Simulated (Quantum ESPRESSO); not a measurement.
# Monolayer H-MoS2: surface electronic structure, part 4 of 10

How far below the vacuum do the levels of monolayer H-MoS2 lie, and where along the normal do they sit?

What experiments report for this system:
- Band energy, valence band maximum at K above that at Gamma: 0.16 eV (scanning tunnelling spectroscopy; monolayer grown on HOPG; 77 K; Difference of STS thresholds assigned to K and Gamma; monolayer on graphite). “Determination of band alignment in the single-layer MoS2/WSe2 heterojunction”, 2015, pmc:4518320.
- Spin–orbit splitting, valence band splitting at K: 144 meV (ARPES, EDC fit, hv=31 eV; MBE-grown epitaxial monolayer islands on graphene/Ir(111); 20 K; From a fit to the energy distribution curve at K; supported on graphene/Ir(111)). “Narrow photoluminescence peak of epitaxial MoS2 on graphene/Ir(111)”, 2018, arxiv:1809.01886.
- Work function, bare monolayer, from secondary electron cutoff: 4.5 eV (UPS secondary electron cutoff; CVD monolayer on sapphire, annealed in vacuum; CVD monolayer on sapphire, annealed at 300 °C; work function depends on doping and residual contamination). “Type‐I Energy Level Alignment at the PTCDA—Monolayer MoS2 Interface Promotes Resonance Energy Transfer and Luminescence Enhancement”, 2021, pmc:8224443.

Quantum ESPRESSO 7.5; DFT, PBE, plane waves, ultrasoft GBRV pseudopotentials, scalar-relativistic (the session's first sound run).

So far. Step 2 (The crystal that the slab is cut from: self-consistent …): At this level the gap is 0.96 eV on the k-mesh of the self-consistent run, which can miss the band edges.

### 5. Relaxation

System of this step: MoS2. The cell holds 3 atoms: 2 S and 1 Mo. Cell: a = 3.160 Å, b = 3.160 Å, c = 18.081 Å, α = 90.0°, β = 90.0°, γ = 120.0°. It derives from MoS2. How the cell was made: sheets cut from a layered crystal; 1 sheet. Regions: L1, 1 atom (1 S); L2, 1 atom (1 Mo); L3, 1 atom (1 S). Vacuum lies along c.

Levels and vacuum steps follow bond lengths, so the atoms are relaxed first. A dispersion term is on.

Input file relax.in:

```
&control
  calculation = 'vc-relax'
  prefix = 'pes'
  outdir = './tmp'
  pseudo_dir = './pp'
  tprnfor = .true.
  nstep = 45
  forc_conv_thr = 0.00117
/
&system
  ibrav = 0
  nat = 3
  ntyp = 2
  ecutwfc = 40.0
  ecutrho = 200.0
  occupations = 'smearing'
  nbnd = 21
  smearing = 'fd'
  degauss = 0.00147
  vdw_corr = 'dft-d3'
  dftd3_version = 4
/
&electrons
  conv_thr = 3e-09
  mixing_beta = 0.3
  electron_maxstep = 120
  mixing_mode = 'local-TF'
/
&ions
/
&cell
  cell_dofree = '2Dxy'
/
ATOMIC_SPECIES
S 32.0600 s_pbe_v1.4.uspp.F.UPF
Mo 95.9500 mo_pbe_v1.uspp.F.UPF
CELL_PARAMETERS angstrom
 3.160000000 0.000000000 0.000000000
 -1.580000000 2.736640276 0.000000000
 0.000000000 0.000000000 18.081150000
ATOMIC_POSITIONS crystal
S 0.000000000 0.000000000 0.585203375
Mo 0.666666667 0.333333333 0.499829933
S 0.000000000 0.000000000 0.414796625
K_POINTS automatic
12 12 1 0 0 0
```

On the command line:

```console
OMP_NUM_THREADS=1 mpirun -n 8 pw.x -nk 8 -in relax.in > relax.out
```

Output:

```text
[banner, memory and clock lines left out]
Program PWSCF v.7.5 starts

          URL

     Message from routine setup:
     using ibrav=0 with symmetry is DISCOURAGED, use correct ibrav instead

     G-vector sticks info

     bravais-lattice index     =            0
     lattice parameter (alat)  =       5.9715  a.u.
     unit-cell volume          =    1055.1822 (a.u.)^3
     number of atoms/cell      =            3
     number of atomic types    =            2
     number of electrons       =        26.00
     number of Kohn-Sham states=           21
     kinetic-energy cutoff     =      40.0000  Ry
     charge density cutoff     =     200.0000  Ry
     scf convergence threshold =      3.0E-09
     mixing beta               =       0.3000
     number of iterations used =            8  local-TF  mixing
     energy convergence thresh.=      1.0E-04
     force convergence thresh. =      1.2E-03
     press convergence thresh. =      5.0E-01
     Exchange-correlation= SLA  PW   PBE  PBE
                           (   1   4   3   4   0   0   0)
     nstep                     =           45

     celldm(1)=   5.971535  celldm(2)=   0.000000  celldm(3)=   0.000000
     celldm(4)=   0.000000  celldm(5)=   0.000000  celldm(6)=   0.000000

     crystal axes: (cart. coord. in units of alat)
               a(1) = (   1.000000   0.000000   0.000000 )
               a(2) = (  -0.500000   0.866025   0.000000 )
               a(3) = (   0.000000   0.000000   5.721883 )

     reciprocal axes: (cart. coord. in units 2 pi/alat)
               b(1) = (  1.000000  0.577350 -0.000000 )
               b(2) = (  0.000000  1.154701  0.000000 )
               b(3) = (  0.000000 -0.000000  0.174768 )

     PseudoPot. # 1 for S  read from file:
     ./pp/s_pbe_v1.4.uspp.F.UPF
     Pseudo is Ultrasoft + core correction, Zval =  6.0
     Generated by new atomic code, or converted to UPF format
     Using radial grid of  907 points,  6 beta functions with:
                l(1) =   0
                l(2) =   0
                l(3) =   1
                l(4) =   1
                l(5) =   2
                l(6) =   2
     Q(r) pseudized with  8 coefficients,  rinner =    1.300   1.300   1.300
                                                       1.300   1.300

     PseudoPot. # 2 for Mo read from file:
     ./pp/mo_pbe_v1.uspp.F.UPF
     Pseudo is Ultrasoft + core correction, Zval = 14.0
     Generated by new atomic code, or converted to UPF format
     Using radial grid of  889 points,  6 beta functions with:
                l(1) =   0
                l(2) =   0
                l(3) =   1
                l(4) =   1
                l(5) =   2
                l(6) =   2
     Q(r) pseudized with  6 coefficients,  rinner =    1.000   1.000   1.000
                                                       1.000   1.000

     atomic species   valence    mass     pseudopotential
     S                 6.00    32.06000     S ( 1.00)
     Mo               14.00    95.95000     Mo( 1.00)

      6 Sym. Ops. (no inversion) found

   Cartesian axes

     site n.     atom                  positions (alat units)
         1        S      tau(   1) = (   0.0000000   0.0000000   3.3484652  )
         2        Mo     tau(   2) = (   0.5000000   0.2886751   2.8599684  )
         3        S      tau(   3) = (   0.0000000   0.0000000   2.3734177  )

     DFT-D3 Dispersion Correction (3-body terms):
       Reference C6 values for interpolation:

         atom   Coordination number   C6
         S          0.000           268.01
         S          0.995           261.99
         S          1.990           251.62
         Mo         0.000          1691.79
         Mo         1.942          1004.01
         Mo        11.056           674.22

       Values used:

         atom   Coordination number  R0_AB[au]  C6      C8
         S          3.764            3.128    251.62  12327.25
         Mo        10.141            3.547    674.22  77634.20
         S          3.766            3.128    251.62  12327.25

         Molecular C6 ( Ry / a.u.^6 ) =      3323.66

     number of k points=    19  Fermi-Dirac smearing, width (Ry)=  0.0015
                       cart. coord. in units 2pi/alat
        k(    1) = (   0.0000000   0.0000000   0.0000000), wk =   0.0138889
        k(    2) = (   0.0000000   0.0962250   0.0000000), wk =   0.0833333
        k(    3) = (   0.0000000   0.1924501   0.0000000), wk =   0.0833333
        k(    4) = (   0.0000000   0.2886751   0.0000000), wk =   0.0833333
        k(    5) = (   0.0000000   0.3849002   0.0000000), wk =   0.0833333
        k(    6) = (   0.0000000   0.4811252   0.0000000), wk =   0.0833333
        k(    7) = (   0.0000000  -0.5773503   0.0000000), wk =   0.0416667
        k(    8) = (   0.0833333   0.1443376   0.0000000), wk =   0.0833333
        k(    9) = (   0.0833333   0.2405626   0.0000000), wk =   0.1666667
        k(   10) = (   0.0833333   0.3367877   0.0000000), wk =   0.1666667
        k(   11) = (   0.0833333   0.4330127   0.0000000), wk =   0.1666667
        k(   12) = (   0.0833333   0.5292377   0.0000000), wk =   0.1666667
        k(   13) = (   0.1666667   0.2886751   0.0000000), wk =   0.0833333
        k(   14) = (   0.1666667   0.3849002   0.0000000), wk =   0.1666667
        k(   15) = (   0.1666667   0.4811252   0.0000000), wk =   0.1666667
        k(   16) = (   0.1666667   0.5773503   0.0000000), wk =   0.0833333
[...]
Dense  grid:    50595 G-vectors     FFT dimensions: (  27,  27, 160)

     Smooth grid:    35885 G-vectors     FFT dimensions: (  25,  25, 144)

     Initial potential from superposition of free atoms

     starting charge      25.9989, renormalised to      26.0000

     negative rho (up, down):  2.411E-03 0.000E+00
     Starting wfcs are   21 randomized atomic wfcs

     per-process dynamical memory:    59.3 Mb

     Self-consistent Calculation

     iteration #  1     ecut=    40.00 Ry     beta= 0.30
     Davidson diagonalization with overlap
     ethr =  1.00E-02,  avg # of iterations =  6.3

     Threshold (ethr) on eigenvalues was too large:
     Diagonalizing with lowered threshold

     Davidson diagonalization with overlap
     ethr =  4.07E-04,  avg # of iterations =  4.0

     negative rho (up, down):  1.378E-03 0.000E+00

     total energy              =    -187.82250953 Ry
     estimated scf accuracy    <       0.12175795 Ry

     iteration #  2     ecut=    40.00 Ry     beta= 0.30
     Davidson diagonalization with overlap
     ethr =  4.68E-04,  avg # of iterations =  1.0

     negative rho (up, down):  1.037E-04 0.000E+00

[...]
k(   12) = (   0.0835289   0.5304798   0.0000000), wk =   0.1666667
        k(   13) = (   0.1670578   0.2893526   0.0000000), wk =   0.0833333
        k(   14) = (   0.1670578   0.3858035   0.0000000), wk =   0.1666667
        k(   15) = (   0.1670578   0.4822544   0.0000000), wk =   0.1666667
        k(   16) = (   0.1670578   0.5787052   0.0000000), wk =   0.0833333
        k(   17) = (   0.2505867   0.4340289   0.0000000), wk =   0.0833333
        k(   18) = (   0.2505867   0.5304798   0.0000000), wk =   0.1666667
        k(   19) = (   0.3341156   0.5787052   0.0000000), wk =   0.0277778

     Dense  grid:    50319 G-vectors     FFT dimensions: (  27,  27, 160)

     Smooth grid:    35723 G-vectors     FFT dimensions: (  24,  24, 144)

     Initial potential from superposition of free atoms

     starting charge      25.9989, renormalised to      26.0000

[...]
Starting wfcs are   21 randomized atomic wfcs

     per-process dynamical memory:    59.6 Mb

     Self-consistent Calculation

[...]
c_bands:  1 eigenvalues not converged
     c_bands:  1 eigenvalues not converged
[...]
total energy              =    -187.80050660 Ry
[...]
iteration #  9     ecut=    40.00 Ry     beta= 0.30
     Davidson diagonalization with overlap
     ethr =  8.76E-07,  avg # of iterations =  1.9

[...]
total energy              =    -187.80058557 Ry
     estimated scf accuracy    <       0.00013187 Ry

     iteration # 10     ecut=    40.00 Ry     beta= 0.30
     Davidson diagonalization with overlap
     ethr =  5.07E-07,  avg # of iterations =  4.5

[...]
total energy              =    -187.80060340 Ry
     estimated scf accuracy    <       0.00000818 Ry

     iteration # 11     ecut=    40.00 Ry     beta= 0.30
     Davidson diagonalization with overlap
     ethr =  3.15E-08,  avg # of iterations =  2.1

     negative rho (up, down):  2.481E-03 0.000E+00

     total energy              =    -187.80060283 Ry
     estimated scf accuracy    <       0.00000581 Ry

     iteration # 12     ecut=    40.00 Ry     beta= 0.30
     Davidson diagonalization with overlap
     ethr =  2.24E-08,  avg # of iterations =  2.0

     negative rho (up, down):  2.466E-03 0.000E+00

     total energy              =    -187.80060394 Ry
     estimated scf accuracy    <       0.00000022 Ry

     iteration # 13     ecut=    40.00 Ry     beta= 0.30
     Davidson diagonalization with overlap
     ethr =  8.59E-10,  avg # of iterations =  2.2

     negative rho (up, down):  2.469E-03 0.000E+00

     total energy              =    -187.80060397 Ry
     estimated scf accuracy    <       0.00000005 Ry

     iteration # 14     ecut=    40.00 Ry     beta= 0.30
     Davidson diagonalization with overlap
     ethr =  2.05E-10,  avg # of iterations =  2.3

     negative rho (up, down):  2.466E-03 0.000E+00

     total energy              =    -187.80060399 Ry
     estimated scf accuracy    <          2.0E-09 Ry

     iteration # 15     ecut=    40.00 Ry     beta= 0.30
     Davidson diagonalization with overlap
     ethr =  7.81E-12,  avg # of iterations =  4.3

     negative rho (up, down):  2.467E-03 0.000E+00

     total energy              =    -187.80060398 Ry
     estimated scf accuracy    <          1.7E-09 Ry

     iteration # 16     ecut=    40.00 Ry     beta= 0.30
     Davidson diagonalization with overlap
     ethr =  6.41E-12,  avg # of iterations =  2.0

     negative rho (up, down):  2.467E-03 0.000E+00

     End of self-consistent calculation

[...]
k =-0.0000 0.0965 0.0000 (  4421 PWs)   bands (ev):

[...]
k =-0.0000 0.1929 0.0000 (  4453 PWs)   bands (ev):

[...]
k =-0.0000 0.2894 0.0000 (  4462 PWs)   bands (ev):

[...]
k =-0.0000 0.3858 0.0000 (  4486 PWs)   bands (ev):

[...]
k =-0.0000 0.4823 0.0000 (  4482 PWs)   bands (ev):

[...]
k = 0.0000-0.5787 0.0000 (  4480 PWs)   bands (ev):

[...]
k = 0.0835 0.5305 0.0000 (  4505 PWs)   bands (ev):

[...]
3.8784   6.1073   7.9469   8.1039   8.6551

          k = 0.1671 0.2894 0.0000 (  4482 PWs)   bands (ev):

[...]
3.9219   6.2746   6.6045   7.2668   8.6403

          k = 0.1671 0.3858 0.0000 (  4487 PWs)   bands (ev):

[...]
4.1502   7.0965   7.4119   7.8130   8.1026

          k = 0.1671 0.4823 0.0000 (  4503 PWs)   bands (ev):

[...]
4.1806   6.7172   8.1962   8.2360   8.8996

          k = 0.1671 0.5787 0.0000 (  4534 PWs)   bands (ev):

   -61.1490 -35.4798 -35.2639 -35.2582 -12.4226 -12.3294  -5.7893  -5.4913
    -4.3178  -3.5014  -2.6862  -2.2687  -0.6344   1.9017   2.8048   3.1816
     4.1487   6.2400   8.7806   8.8219   9.1958

          k = 0.2506 0.4340 0.0000 (  4508 PWs)   bands (ev):

   -61.1514 -35.4381 -35.2777 -35.2631 -12.5794 -12.3850  -5.5098  -5.3183
    -3.9442  -3.6208  -3.2707  -1.9983  -0.8406   1.8928   2.5952   2.7831
     4.3610   7.2207   7.9836   8.2369   8.6328

          k = 0.2506 0.5305 0.0000 (  4531 PWs)   bands (ev):

   -61.1475 -35.4431 -35.3184 -35.2554 -12.3495 -12.2810  -5.6729  -5.3868
    -4.1826  -3.5588  -3.4164  -2.3445  -0.5264   1.6812   2.8107   3.0388
     4.5102   6.7210   7.8921   8.9368   9.4963

          k = 0.3341 0.5787 0.0000 (  4548 PWs)   bands (ev):

   -61.1461 -35.4123 -35.3663 -35.2526 -12.2666 -12.2374  -5.8231  -4.9881
    -4.4556  -3.8917  -3.2542  -2.5393  -0.3343   1.4473   2.7042   3.2880
     4.6796   6.9647   7.2541   9.2528  10.1315

     the Fermi energy is     0.2451 ev

!    total energy              =    -187.80060399 Ry
     estimated scf accuracy    <          1.9E-11 Ry
     smearing contrib. (-TS)   =      -0.00000000 Ry
     internal energy E=F+TS    =    -187.80060399 Ry

     The total energy is F=E-TS. E is the sum of the following terms:
     one-electron contribution =    -975.54791810 Ry
     hartree contribution      =     488.78561386 Ry
     xc contribution           =     -36.31006406 Ry
     ewald contribution        =     335.34127271 Ry
     DFT-D3 Dispersion         =      -0.06950839 Ry

     convergence has been achieved in  16 iterations

     negative rho (up, down):  2.467E-03 0.000E+00

     Forces acting on atoms (cartesian axes, Ry/au):

     atom    1 type  1   force =     0.00000000   -0.00000000   -0.00033361
     atom    2 type  2   force =    -0.00000000    0.00000000    0.00004264
     atom    3 type  1   force =    -0.00000000    0.00000000    0.00029097

     Total force =     0.000445     Total SCF correction =     0.000008

     Computing stress (Cartesian axis) and pressure

     negative rho (up, down):  2.467E-03 0.000E+00
          total   stress  (Ry/bohr**3)                   (kbar)     P=       -0.30
  -0.00000064   0.00000000   0.00000000           -0.09        0.00        0.00
  -0.00000000  -0.00000064   0.00000000           -0.00       -0.09        0.00
   0.00000000   0.00000000  -0.00000485            0.00        0.00       -0.71

     XML data file, charge density, pseudopotentials, collected wavefunctions

                                        0.00s GPU  (    1057 calls)

Note: The following floating-point exceptions are signalling: IEEE_UNDERFLOW_FLAG
Note: The following floating-point exceptions are signalling: IEEE_UNDERFLOW_FLAG
Note: The following floating-point exceptions are signalling: IEEE_UNDERFLOW_FLAG
Note: The following floating-point exceptions are signalling: IEEE_UNDERFLOW_FLAG
Note: The following floating-point exceptions are signalling: IEEE_UNDERFLOW_FLAG
Note: The following floating-point exceptions are signalling: IEEE_UNDERFLOW_FLAG
Note: The following floating-point exceptions are signalling: IEEE_UNDERFLOW_FLAG
Note: The following floating-point exceptions are signalling: IEEE_UNDERFLOW_FLAG
```

Wall time 2.1 min (8 MPI ranks of Arm Neoverse N1, shared host); 17 min of CPU time.

The steps of the relaxation:

```
step  energy less that of the first step (eV)  largest force (eV/Å)  volume (Å³)
   1                                   0.0000                0.5106       156.36
   2                                  -0.0071                0.2606       156.51
   3                                  -0.0105                0.0390       156.55
   4                                  -0.0108                0.0044       156.41
   5                                  -0.0110                0.0147       156.19
   6                                  -0.0113                0.0189       155.85
   7                                  -0.0113                0.0086       155.63
   8                                  -0.0111                0.0086       155.63
```

| cell as run | before | after | change |
| --- | --- | --- | --- |
| a (Å) | 3.160 | 3.153 | -0.2 % |
| b (Å) | 3.160 | 3.153 | -0.2 % |

The atoms that moved most (Å, along periodic axes as changes of fractional coordinates times the final cell, across vacuum about the mean position):

| atom | dx | dy | dz | length |
| --- | --- | --- | --- | --- |
| S3 | 0.000 | 0.000 | -0.027 | 0.027 |
| S1 | 0.000 | 0.000 | 0.025 | 0.025 |

The relaxed structure:

```cif
data_structure
_symmetry_space_group_name_H-M 'P 1'
_symmetry_Int_Tables_number 1
_cell_length_a 3.1526
_cell_length_b 3.1526
_cell_length_c 18.0812
_cell_angle_alpha 90.000
_cell_angle_beta 90.000
_cell_angle_gamma 120.000
_cell_volume 155.63
loop_
_atom_site_label
_atom_site_type_symbol
_atom_site_fract_x
_atom_site_fract_y
_atom_site_fract_z
_atom_site_occupancy
S1 S 0.00000 0.00000 0.58661 1
Mo2 Mo 0.66667 0.33333 0.49994 1
S3 S 0.00000 0.00000 0.41328 1
```

This step gave:

| Item | Value |
| --- | --- |
| free energy | -2555.1574 eV |
| Fermi energy | 0.2451 eV |
| pressure | -0.03 GPa |
| gap on the k-mesh | 1.782 eV |

The relaxation ends with a largest force of 0.0086 eV/Å.

(Part 4 of 10 ends here.)

[Logs are printed without paths, hosts, clocks, repeated set-up lines and the standing remarks that a program may print on its own settings, such as how far it seeks lower states.]

[Hosts, paths, dates, database ids (printed as entryN), source tags and the programs' standing remarks are cut or masked in the printed files.]

[Maps of the electrostatic potential energy from the unnamed code leave out the sawtooth potential of an applied field or a dipole correction, so their vacuum need not be flat; work functions include it.]
